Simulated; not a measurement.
## Polarisability and absorbance of two-dimensional PtSeS (model structure)

A sheet has no bulk dielectric constant, so the results for PtSeS (model structure) are given per area. The structure is a model built here, which may or may not match a known phase.

Method: DFT, PBE, plane-wave PAW, default files, scalar-relativistic, independent-particle optical response without local fields.

## (1) The starting structure

The cell holds 3 atoms: 1 Pt, 1 Se and 1 S. Cell: a = 3.590 Å, b = 3.590 Å, c = 28.680 Å, α = 90.0°, β = 90.0°, γ = 120.0°. The Se of the upper face replaced by S in a single layer of PtSe2. Vacuum lies along c. The height across the vacuum is the one that the program set for its solve, not the one typed.

## (2) Relaxation

The structure was built or cut out here, so it is relaxed before any spectrum is computed.

This step: DFT, PBE, plane-wave PAW, default files, scalar-relativistic, relaxation.

Input file input.yaml:

```yaml
crystal:
  lattice:
    - [3.59029255, 0.0, 0.0]
    - [-1.79514628, 3.10928455, 0.0]
    - [0.0, 0.0, 18.531]
  atoms:
    - { symbol: Pt, position: [0.33333333, 0.66666667, 0.5] }
    - { symbol: Se, position: [0.66666667, 0.33333333, 0.43416097] }
    - { symbol: S, position: [0.0, 0.0, 0.56583903] }
  periodic: [true, true, false]
kpoints:
  mp_grid: { grid: [9, 9, 1] }
scf:
  occupations: { method: fermi_dirac, width: 0.05 }
hamiltonian:
  xc: pbe
  pseudopotentials: { kind: paw }
output:
  forces: true
  stress: true
relax:
  f_tol: 0.02
  max_steps: 50
  cell: {}
```

Launch:

```
$ dft run input.yaml --threads 4 --pin off --max-ram 8192MiB --backend cpu --events-out ev --progress --plain --runs-dir out
```

Numbers of over 12 decimals in the logs are rounded to 6 here.

Log:

```text
Warning: crystal.periodic: the lattice vector that does not repeat stood 0.000° off the slab's normal, 18.531 Å along it as the deck builds it. The run solves the slab on a vector along the normal, 28.680 Å long, with every atom where it was (on the deck's vector they left 16.09 Å outside them, and the widest stretch free of ions among them is 1.22 Å). A fractional position that the run reports is one of the run's ce [...]
crystal.periodic: the lattice vector that does not repeat stood 0.000° off the slab's normal, 18.531 Å along it as the deck builds it. The run solves the slab on a vector along the normal, 28.680 Å long, with every atom where it was (on the deck's vector they left 16.09 Å outside them, and the widest stretch free of ions among them is 1.22 Å). A fractional position that the run reports is one of the run's cell, which [...]
Engine: dft, x86_64-unknown-linux-gnu
Pseudopotentials: kind: paw
Pseudopotential: Pt, paw, valence charge 18, recommended cutoff 420 eV (normal), Pt.paw
Pseudopotential: Se, paw, valence charge 16, recommended cutoff 420 eV (normal), Se.paw
Pseudopotential: S, paw, valence charge 6, recommended cutoff 420 eV (normal), S.paw
Functional definition: PBE
  parameter kappa = 0.804
  parameter beta = 0.066725
  exchange = pbe_x(kappa = kappa, mu = beta*pi^2/3)
  correlation = pbe_c(beta = beta)
Crystal: 3 atoms, lattice volume = 320.165 Å³
Basis set: ecut = 420 eV, 6173 PW (Γ), exchange–correlation on 48×48×384 points (8 copies of the dense FFT grid, shifted against one another)
Bands: 24, of which v1, the nominal top of the filled ones, is band 20 counted from 1 (19 counted from 0)
Symmetry: 6 space group operations
Space group: P3m1 (ITA 156), of the structure as read, at distance tolerance 6.8e-5 Å
k-points: 12 of 81 (time reversal used)
Non-local potential: Pt, projectors of the file, l = 0: 3, l = 1: 2, l = 2: 2, l = 3: 1
Non-local potential: Se, projectors of the file, l = 0: 2, l = 1: 2, l = 2: 3, l = 3: 1
Non-local potential: S, projectors of the file, l = 0: 2, l = 1: 2, l = 2: 2
PAW form: soft (Blöchl's): semilocal exchange-correlation on the pseudo side does not see the compensation charge
PAW one-centre angular grid: Pt, 590 points (default); XC on 64 Gauss nodes
PAW one-centre angular grid: Se, 590 points (default); XC on 64 Gauss nodes
PAW one-centre angular grid: S, 110 points (default); XC on 64 Gauss nodes
Initial density: superposition of atomic densities (neutral atoms: chi_scale 0, normalization atom), corrected by the library's trained network
Initial wavefunctions: pseudopotential atomic-orbital guess
Functional: x = pbe(κ = 0.804, μ = 0.219515), c = pbe(β = 0.066725)
SCF iter   1: F=—  HF=-18895.070179 eV  |F-HF|=—  |Δ(HF+E_count)|=         —  Δρ=1.32e-3  dr2=4.16e-3  ethr=1.77e-3  ⟨swp⟩=13.2  Hψ=2229  notcnv=0
preconditioner: auto → none  [insulator: Δε(μ)=1.759 eV  Ē_g=9.387 eV  σ=0.050 eV  W_gap=1.00  n_scr=16 (ndim 8)  ℏωp=9.7 eV  f_vac=0.787  D(μ)=0.00/eV (n_scr^D=0)  ε∞_Penn≈2.1]
SCF iter   2: F=—  HF=-18895.070697 eV  |F-HF|=—  |Δ(HF+E_count)|=   5.18e-4  Δρ=6.51e-4  dr2=3.68e-3  ethr=1.04e-5  ⟨swp⟩=4.2  Hψ=955  notcnv=0
SCF iter   3: F=—  HF=-18895.073380 eV  |F-HF|=—  |Δ(HF+E_count)|=   2.68e-3  Δρ=1.00e-3  dr2=3.07e-2  ethr=9.21e-6  ⟨swp⟩=2.8  Hψ=511  notcnv=0  recentre
SCF iter   4: F=—  HF=-18895.070663 eV  |F-HF|=—  |Δ(HF+E_count)|=   2.72e-3  Δρ=2.62e-4  dr2=4.08e-4  ethr=9.21e-6  ⟨swp⟩=3.1  Hψ=533  notcnv=0
SCF iter   5: F=—  HF=-18895.070677 eV  |F-HF|=—  |Δ(HF+E_count)|=   1.45e-5  Δρ=1.31e-4  dr2=2.53e-5  ethr=1.02e-6  ⟨swp⟩=2.8  Hψ=444  notcnv=0
SCF iter   6: F=—  HF=-18895.070835 eV  |F-HF|=—  |Δ(HF+E_count)|=   1.58e-4  Δρ=4.48e-5  dr2=3.49e-6  ethr=6.33e-8  ⟨swp⟩=3.2  Hψ=573  notcnv=0
SCF iter   7: F=—  HF=-18895.070842 eV  |F-HF|=—  |Δ(HF+E_count)|=   7.27e-6  Δρ=1.03e-5  dr2=9.15e-7  ethr=8.73e-9  ⟨swp⟩=3.2  Hψ=584  notcnv=0
SCF iter   8: F=-18895.070842 eV  HF=-18895.070842 eV  |F-HF|=4.34e-8  |Δ(HF+E_count)|=   8.63e-9  Δρ=3.26e-6  dr2=5.85e-8  ethr=2.50e-10  ⟨swp⟩=5.6  Hψ=1568  notcnv=0
SCF 1 converged in 8 iterations: F = -18895.070842 eV  dr2 = 5.85e-8
  greatest PAW one-centre occupation: 1.000 electrons in one spin orbital (limit 2), on the Pt atom at site 0 (counted from 0), in its partial waves of l = 0
relax step   1: F+E_penalty+E_count = -18895.07084201 eV  Δ(F+E_penalty+E_count) = +0.000e0 eV  max|allowed force component| = 1.967e0 eV/Å  Δτ_max = 0.0000 Å  P = +6.133 N/m  Ω = 320.165 Å³  fix = [c, alpha, beta]  reactions: c +0.000 N/m  (8 SCF iters, dr2 threshold 1.00e-7 eV, accepted)
Crystal: 3 atoms, lattice volume = 330.169 Å³
Basis set: ecut = 420 eV, 6371 PW (Γ), exchange–correlation on 48×48×384 points (8 copies of the dense FFT grid, shifted against one another)
Initial density: handed on by an earlier stage of this run
Initial wavefunctions: those handed on with the density
iter 1 solved again at ethr=1.81e-4 eV; its pass at ethr=3.10e-3 eV (dr2=7.25e-2 eV) is discarded
SCF iter   1: F=—  HF=-18895.240678 eV  |F-HF|=—  |Δ(HF+E_count)|=         —  Δρ=5.95e-3  dr2=7.23e-2  ethr=1.81e-4  ⟨swp⟩=2.0  Hψ=2111  notcnv=0
preconditioner: auto → none  [insulator: Δε(μ)=1.436 eV  Ē_g=8.800 eV  σ=0.050 eV  W_gap=1.00  n_scr=16 (ndim 8)  ℏωp=9.6 eV  f_vac=0.781  D(μ)=0.00/eV (n_scr^D=0)  ε∞_Penn≈2.2]
SCF iter   2: F=—  HF=-18895.270618 eV  |F-HF|=—  |Δ(HF+E_count)|=   2.99e-2  Δρ=5.28e-3  dr2=4.14e-1  ethr=1.81e-4  ⟨swp⟩=3.8  Hψ=567  notcnv=0  recentre
SCF iter   3: F=—  HF=-18895.240283 eV  |F-HF|=—  |Δ(HF+E_count)|=   3.03e-2  Δρ=4.24e-3  dr2=1.21e-1  ethr=1.81e-4  ⟨swp⟩=4.1  Hψ=713  notcnv=0
SCF iter   4: F=—  HF=-18895.232016 eV  |F-HF|=—  |Δ(HF+E_count)|=   8.27e-3  Δρ=2.37e-3  dr2=1.17e-2  ethr=1.81e-4  ⟨swp⟩=3.4  Hψ=490  notcnv=0
SCF iter   5: F=—  HF=-18895.231514 eV  |F-HF|=—  |Δ(HF+E_count)|=   5.02e-4  Δρ=7.54e-4  dr2=4.40e-4  ethr=2.94e-5  ⟨swp⟩=2.2  Hψ=471  notcnv=0
SCF iter   6: F=—  HF=-18895.231745 eV  |F-HF|=—  |Δ(HF+E_count)|=   2.31e-4  Δρ=2.05e-4  dr2=1.12e-4  ethr=1.10e-6  ⟨swp⟩=3.1  Hψ=629  notcnv=0
SCF iter   7: F=—  HF=-18895.231864 eV  |F-HF|=—  |Δ(HF+E_count)|=   1.19e-4  Δρ=7.59e-5  dr2=1.28e-5  ethr=2.79e-7  ⟨swp⟩=3.2  Hψ=567  notcnv=0
SCF iter   8: F=—  HF=-18895.231865 eV  |F-HF|=—  |Δ(HF+E_count)|=   9.67e-7  Δρ=1.81e-5  dr2=8.69e-7  ethr=3.19e-8  ⟨swp⟩=2.8  Hψ=595  notcnv=0
SCF iter   9: F=-18895.231865 eV  HF=-18895.231865 eV  |F-HF|=8.31e-8  |Δ(HF+E_count)|=   8.89e-8  Δρ=5.90e-6  dr2=1.12e-7  ethr=7.50e-10  ⟨swp⟩=7.1  Hψ=1401  notcnv=0
SCF 2 converged in 9 iterations: F = -18895.231865 eV  dr2 = 1.12e-7
[...]
SCF iter   1: F=—  HF=-18895.252760 eV  |F-HF|=—  |Δ(HF+E_count)|=         —  Δρ=1.61e-3  dr2=4.92e-3  ethr=1.16e-5  ⟨swp⟩=3.2  Hψ=2095  notcnv=0
preconditioner: auto → none  [insulator: Δε(μ)=1.489 eV  Ē_g=8.898 eV  σ=0.050 eV  W_gap=1.00  n_scr=16 (ndim 8)  ℏωp=9.5 eV  f_vac=0.785  D(μ)=0.00/eV (n_scr^D=0)  ε∞_Penn≈2.1]
SCF iter   2: F=—  HF=-18895.255127 eV  |F-HF|=—  |Δ(HF+E_count)|=   2.37e-3  Δρ=1.29e-3  dr2=3.74e-2  ethr=1.16e-5  ⟨swp⟩=2.5  Hψ=473  notcnv=0  recentre
SCF iter   3: F=—  HF=-18895.252913 eV  |F-HF|=—  |Δ(HF+E_count)|=   2.21e-3  Δρ=1.21e-3  dr2=9.24e-3  ethr=1.16e-5  ⟨swp⟩=2.8  Hψ=579  notcnv=0
SCF iter   4: F=—  HF=-18895.252173 eV  |F-HF|=—  |Δ(HF+E_count)|=   7.40e-4  Δρ=9.03e-4  dr2=1.07e-3  ethr=1.16e-5  ⟨swp⟩=1.3  Hψ=313  notcnv=0
SCF iter   5: F=—  HF=-18895.252166 eV  |F-HF|=—  |Δ(HF+E_count)|=   7.13e-6  Δρ=2.43e-4  dr2=4.29e-4  ethr=2.66e-6  ⟨swp⟩=2.6  Hψ=438  notcnv=0
SCF iter   6: F=—  HF=-18895.252157 eV  |F-HF|=—  |Δ(HF+E_count)|=   8.54e-6  Δρ=7.77e-5  dr2=2.92e-5  ethr=1.07e-6  ⟨swp⟩=2.2  Hψ=456  notcnv=0
SCF iter   7: F=—  HF=-18895.252320 eV  |F-HF|=—  |Δ(HF+E_count)|=   1.63e-4  Δρ=4.01e-5  dr2=2.09e-5  ethr=7.30e-8  ⟨swp⟩=3.2  Hψ=573  notcnv=0
SCF iter   8: F=—  HF=-18895.252318 eV  |F-HF|=—  |Δ(HF+E_count)|=   1.52e-6  Δρ=2.56e-5  dr2=1.08e-5  ethr=5.22e-8  ⟨swp⟩=2.1  Hψ=359  notcnv=0
SCF iter   9: F=—  HF=-18895.252317 eV  |F-HF|=—  |Δ(HF+E_count)|=   8.63e-7  Δρ=1.64e-5  dr2=4.16e-6  ethr=2.70e-8  ⟨swp⟩=1.8  Hψ=368  notcnv=0
SCF iter  10: F=—  HF=-18895.252317 eV  |F-HF|=—  |Δ(HF+E_count)|=   4.30e-7  Δρ=6.12e-6  dr2=6.24e-7  ethr=1.04e-8  ⟨swp⟩=2.2  Hψ=415  notcnv=0
SCF iter  11: F=-18895.252317 eV  HF=-18895.252317 eV  |F-HF|=5.95e-9  |Δ(HF+E_count)|=   5.70e-8  Δρ=8.77e-7  dr2=7.70e-9  ethr=7.50e-10  ⟨swp⟩=6.2  Hψ=1253  notcnv=0
SCF 3 converged in 11 iterations: F = -18895.252317 eV  dr2 = 7.70e-9
relax step   3: F+E_penalty+E_count = -18895.25231694 eV  Δ(F+E_penalty+E_count) = -2.045e-2 eV  max|allowed force component| = 1.261e-1 eV/Å  Δτ_max = 0.0507 Å  P = -0.177 N/m  Ω = 333.403 Å³  energy of the carried Pulay correction = -4.897e-4 eV  fix = [c, alpha, beta]  reactions: c -0.000 N/m  (11 SCF iters, dr2 threshold 3.00e-7 eV, accepted)
[...]
relax step   4: F+E_penalty+E_count = -18895.25290334 eV  Δ(F+E_penalty+E_count) = -5.864e-4 eV  max|allowed force component| = 2.303e-2 eV/Å  Δτ_max = 0.0039 Å  P = +0.012 N/m  Ω = 332.802 Å³  energy of the carried Pulay correction = -4.679e-4 eV  fix = [c, alpha, beta]  reactions: c +0.000 N/m  (7 SCF iters, dr2 threshold 3.00e-7 eV, accepted)
[...]
relax step   5: F+E_penalty+E_count = -18895.25292288 eV  Δ(F+E_penalty+E_count) = -1.955e-5 eV  max|allowed force component| = 3.209e-3 eV/Å  Δτ_max = 0.0009 Å  P = +0.013 N/m  Ω = 332.745 Å³  energy of the carried Pulay correction = -4.658e-4 eV  fix = [c, alpha, beta]  reactions: c +0.000 N/m  (6 SCF iters, dr2 threshold 3.32e-8 eV, accepted)
Basis set: ecut = 420 eV, 6491 PW (Γ), exchange–correlation on 50×50×384 points (8 copies of the dense FFT grid, shifted against one another)
Initial wavefunctions: pseudopotential atomic-orbital guess (no wavefunctions were taken with the density)
iter 1 solved again at ethr=7.07e-7 eV; its pass at ethr=3.10e-3 eV (dr2=2.83e-4 eV) is discarded
SCF iter   1: F=—  HF=-18895.245824 eV  |F-HF|=—  |Δ(HF+E_count)|=         —  Δρ=2.30e-4  dr2=4.97e-6  ethr=7.07e-7  ⟨swp⟩=5.2  Hψ=3126  notcnv=0
preconditioner: auto → none  [insulator: Δε(μ)=1.502 eV  Ē_g=8.893 eV  σ=0.050 eV  W_gap=1.00  n_scr=16 (ndim 8)  ℏωp=9.5 eV  f_vac=0.785  D(μ)=0.00/eV (n_scr^D=0)  ε∞_Penn≈2.2]
SCF iter   2: F=—  HF=-18895.250602 eV  |F-HF|=—  |Δ(HF+E_count)|=   4.78e-3  Δρ=1.15e-4  dr2=1.80e-6  ethr=1.24e-8  ⟨swp⟩=3.9  Hψ=769  notcnv=0
SCF iter   3: F=—  HF=-18895.252698 eV  |F-HF|=—  |Δ(HF+E_count)|=   2.10e-3  Δρ=5.17e-5  dr2=1.96e-5  ethr=4.49e-9  ⟨swp⟩=4.0  Hψ=648  notcnv=0  recentre
SCF iter   4: F=—  HF=-18895.252976 eV  |F-HF|=—  |Δ(HF+E_count)|=   2.78e-4  Δρ=3.34e-5  dr2=3.62e-6  ethr=4.49e-9  ⟨swp⟩=2.8  Hψ=460  notcnv=0
SCF iter   5: F=—  HF=-18895.253308 eV  |F-HF|=—  |Δ(HF+E_count)|=   3.31e-4  Δρ=7.74e-6  dr2=6.14e-8  ethr=4.49e-9  ⟨swp⟩=2.7  Hψ=424  notcnv=0
SCF iter   6: F=—  HF=-18895.253339 eV  |F-HF|=—  |Δ(HF+E_count)|=   3.19e-5  Δρ=2.71e-6  dr2=2.51e-8  ethr=1.54e-10  ⟨swp⟩=3.2  Hψ=553  notcnv=0
SCF iter   7: F=—  HF=-18895.253345 eV  |F-HF|=—  |Δ(HF+E_count)|=   5.27e-6  Δρ=8.68e-7  dr2=1.91e-9  ethr=6.26e-11  ⟨swp⟩=3.1  Hψ=436  notcnv=0
SCF iter   8: F=—  HF=-18895.253346 eV  |F-HF|=—  |Δ(HF+E_count)|=   8.63e-7  Δρ=1.78e-7  dr2=2.27e-10  ethr=4.79e-12  ⟨swp⟩=3.1  Hψ=550  notcnv=0
SCF iter   9: F=-18895.253346 eV  HF=-18895.253346 eV  |F-HF|=2.00e-8  |Δ(HF+E_count)|=   6.41e-8  Δρ=6.15e-8  dr2=1.11e-11  ethr=1.00e-12  ⟨swp⟩=8.2  Hψ=1993  notcnv=0
SCF 6 converged in 9 iterations: F = -18895.253346 eV  dr2 = 1.11e-11
relax step   6: F+E_penalty+E_count = -18895.25334571 eV  Δ(F+E_penalty+E_count) = -4.228e-4 eV  max|allowed force component| = 3.236e-3 eV/Å  Δτ_max = 0.0000 Å  P = +0.010 N/m  Ω = 332.745 Å³  fix = [c, alpha, beta]  reactions: c +0.000 N/m  stress off target by 1.04e-2 N/m on what of the cell is left free  SCF on the basis re-selected at this cell (its energy is not comparable with the rows above)  (9 SCF iters)
basis re-selected at this cell: Δ(F+E_penalty+E_count) = -4.228e-4 eV, ΔP = -0.002 N/m vs the last step (what re-selecting the basis moved, of the pressure what is left beyond the Pulay correction that the steps carried, after the strain that the cell walked since its last selection, with what the two solves' SCF thresholds leave and, on support functions, any second-order correction that the steps lacked; it is no measure of the basis error at this ecutwfc). The dense FFT grid was sized anew with the basis: this SCF ran on 25×25×192 points, the steps before it on 24×24×192, so part of this shift can come from that change (see relax.cell in the input reference). [rest of the remark cut]
SCF converged after 9 iterations
Free energy (F): -18895.253346 eV
Harris-Foulkes:  -18895.253346 eV  (|F-HF|=2.00e-8)
Internal energy: -18895.253346 eV  (E = F + TS)
E sigma→0 (E₀):  -18895.253346 eV
Entropy (-TS):   -0.000000 eV (-0.000 meV/atom)
Fermi energy:    -5.212432 eV
--- Per-component energies (eV) ---
  E_band       = -1329.452565
  E_kinetic    = 860.349612
  E_local      = -79441.903445  (includes V_loc(G=0)·N_el)
  E_nonlocal   = -367.939659
  E_hartree    = 39091.231612
  E_xc         = -462.260451
  E_vxc        = -487.311842  (∫ρ·V_xc dr)
  E_paw        = -11965.656665  (= ΣΔE_a)
  E_vpaw       = -75.110407  (= ΣTr[D̂ρ^β])
  E_aug_tail   = -0.000383  (compensation charges beyond the density's cutoff)
  E_ewald      = 33390.926032
  E_smearing   = -0.000000  (= −TS)
  E_closure    = 0.000000  (closes the sum)
  Σ components = -18895.253346   (vs F -18895.253346, Δ=0.00e0)
--- Forces (eV/Å), atoms counted from 1 ---
  atom   1  Pt     0.00000000    -0.00000000    -0.00323622
  atom   2  Se     0.00000000     0.00000000     0.00032457
  atom   3  S     -0.00000000    -0.00000000     0.00291110
  max |Σ_I F_I| component: 5.47e-7 eV/Å
--- 2D stress c σ (N/m, compression-positive) ---
        0.010397      -0.000000       0.000000
        0.000000       0.010397       0.000000
        0.000000       0.000000       0.000000
  P = ½ c Tr σ = 0.0104 N/m
--- Relaxed structure (5 steps of the walk, 5 accepted, 1 SCFs on fresh bases) ---
  F+E_penalty+E_count = -18895.25334571 eV   max|allowed force component| = 3.236e-3 eV/Å   (the final SCF, on the basis selected at the relaxed cell)
  cell:  # Å, volume = 332.7451 Å³
    - [3.660151, 2.9429207041216626e-9, 0]
    - [-1.830076, 3.169784, 0]
    - [0, 0, 28.680252]
  atoms:
    - { symbol: Pt, position: [0.333333, 0.666667, 0.324585] }
    - { symbol: Se, position: [0.666667, 0.333333, 0.278002] }
    - { symbol: S, position: [0, 0, 0.366598] }
```

Run time: 12 s. Hardware: 4 threads of Intel Xeon 6975P-C (Granite Rapids), shared host; peak memory 0.64 GiB.

With the open boundary the program solves in a cell lengthened to 28.7 Å along the normal; volumes below are of that cell.

The steps of the relaxation:

| step | energy less that of the first step (eV) | largest force component (eV/Å) | volume (Å³) |
| --- | --- | --- | --- |
| 1 | 0.0000 | 1.9667 | 320.16 |
| 2 | -0.1610 | 0.5709 | 330.17 |
| 3 | -0.1815 | 0.1261 | 333.40 |
| 4 | -0.1821 | 0.0230 | 332.80 |
| 5 | -0.1821 | 0.0032 | 332.75 |
| 6* | -0.1825 | 0.0032 | 332.75 |

Relaxation steps marked * repeat the geometry before them on a plane-wave basis chosen anew for their cell, so energy and pressure can jump there.

Forces are held to the 6 operations that the run works with; a distortion that breaks them can't arise in this run.

```csv
cell as run,before,after,change
a (Å),3.590,3.660,+1.9 %
b (Å),3.590,3.660,+1.9 %
```

The atoms that moved most (Å, along periodic axes as changes of fractional coordinates times the final cell, across vacuum about the mean position):

```csv
atom,dx,dy,dz,length
Se2,0.000,0.000,-0.072,0.072
Pt1,0.000,0.000,0.044,0.044
S3,0.000,0.000,0.029,0.029
```

Final coordinates:

```
Pt Se S
1.0
     3.66015    0.00000    0.00000
    -1.83008    3.16978    0.00000
     0.00000    0.00000   28.68025
Pt Se S
1 1 1
Cartesian
  0.0000 2.1132 9.3092
  1.8301 1.0566 7.9732
  0.0000 0.0000 10.5141
```

The relaxation ends with a largest force component of 0.0032 eV/Å.

[end of part 1 of 2]

[Logs are printed without paths, hosts, clocks, repeated set-up lines and the standing remarks that a program may print on its own settings, such as how far it seeks lower states.]

[Hosts, paths, dates, database ids (printed as entryN), source tags and the programs' standing remarks are cut or masked in the printed files.]
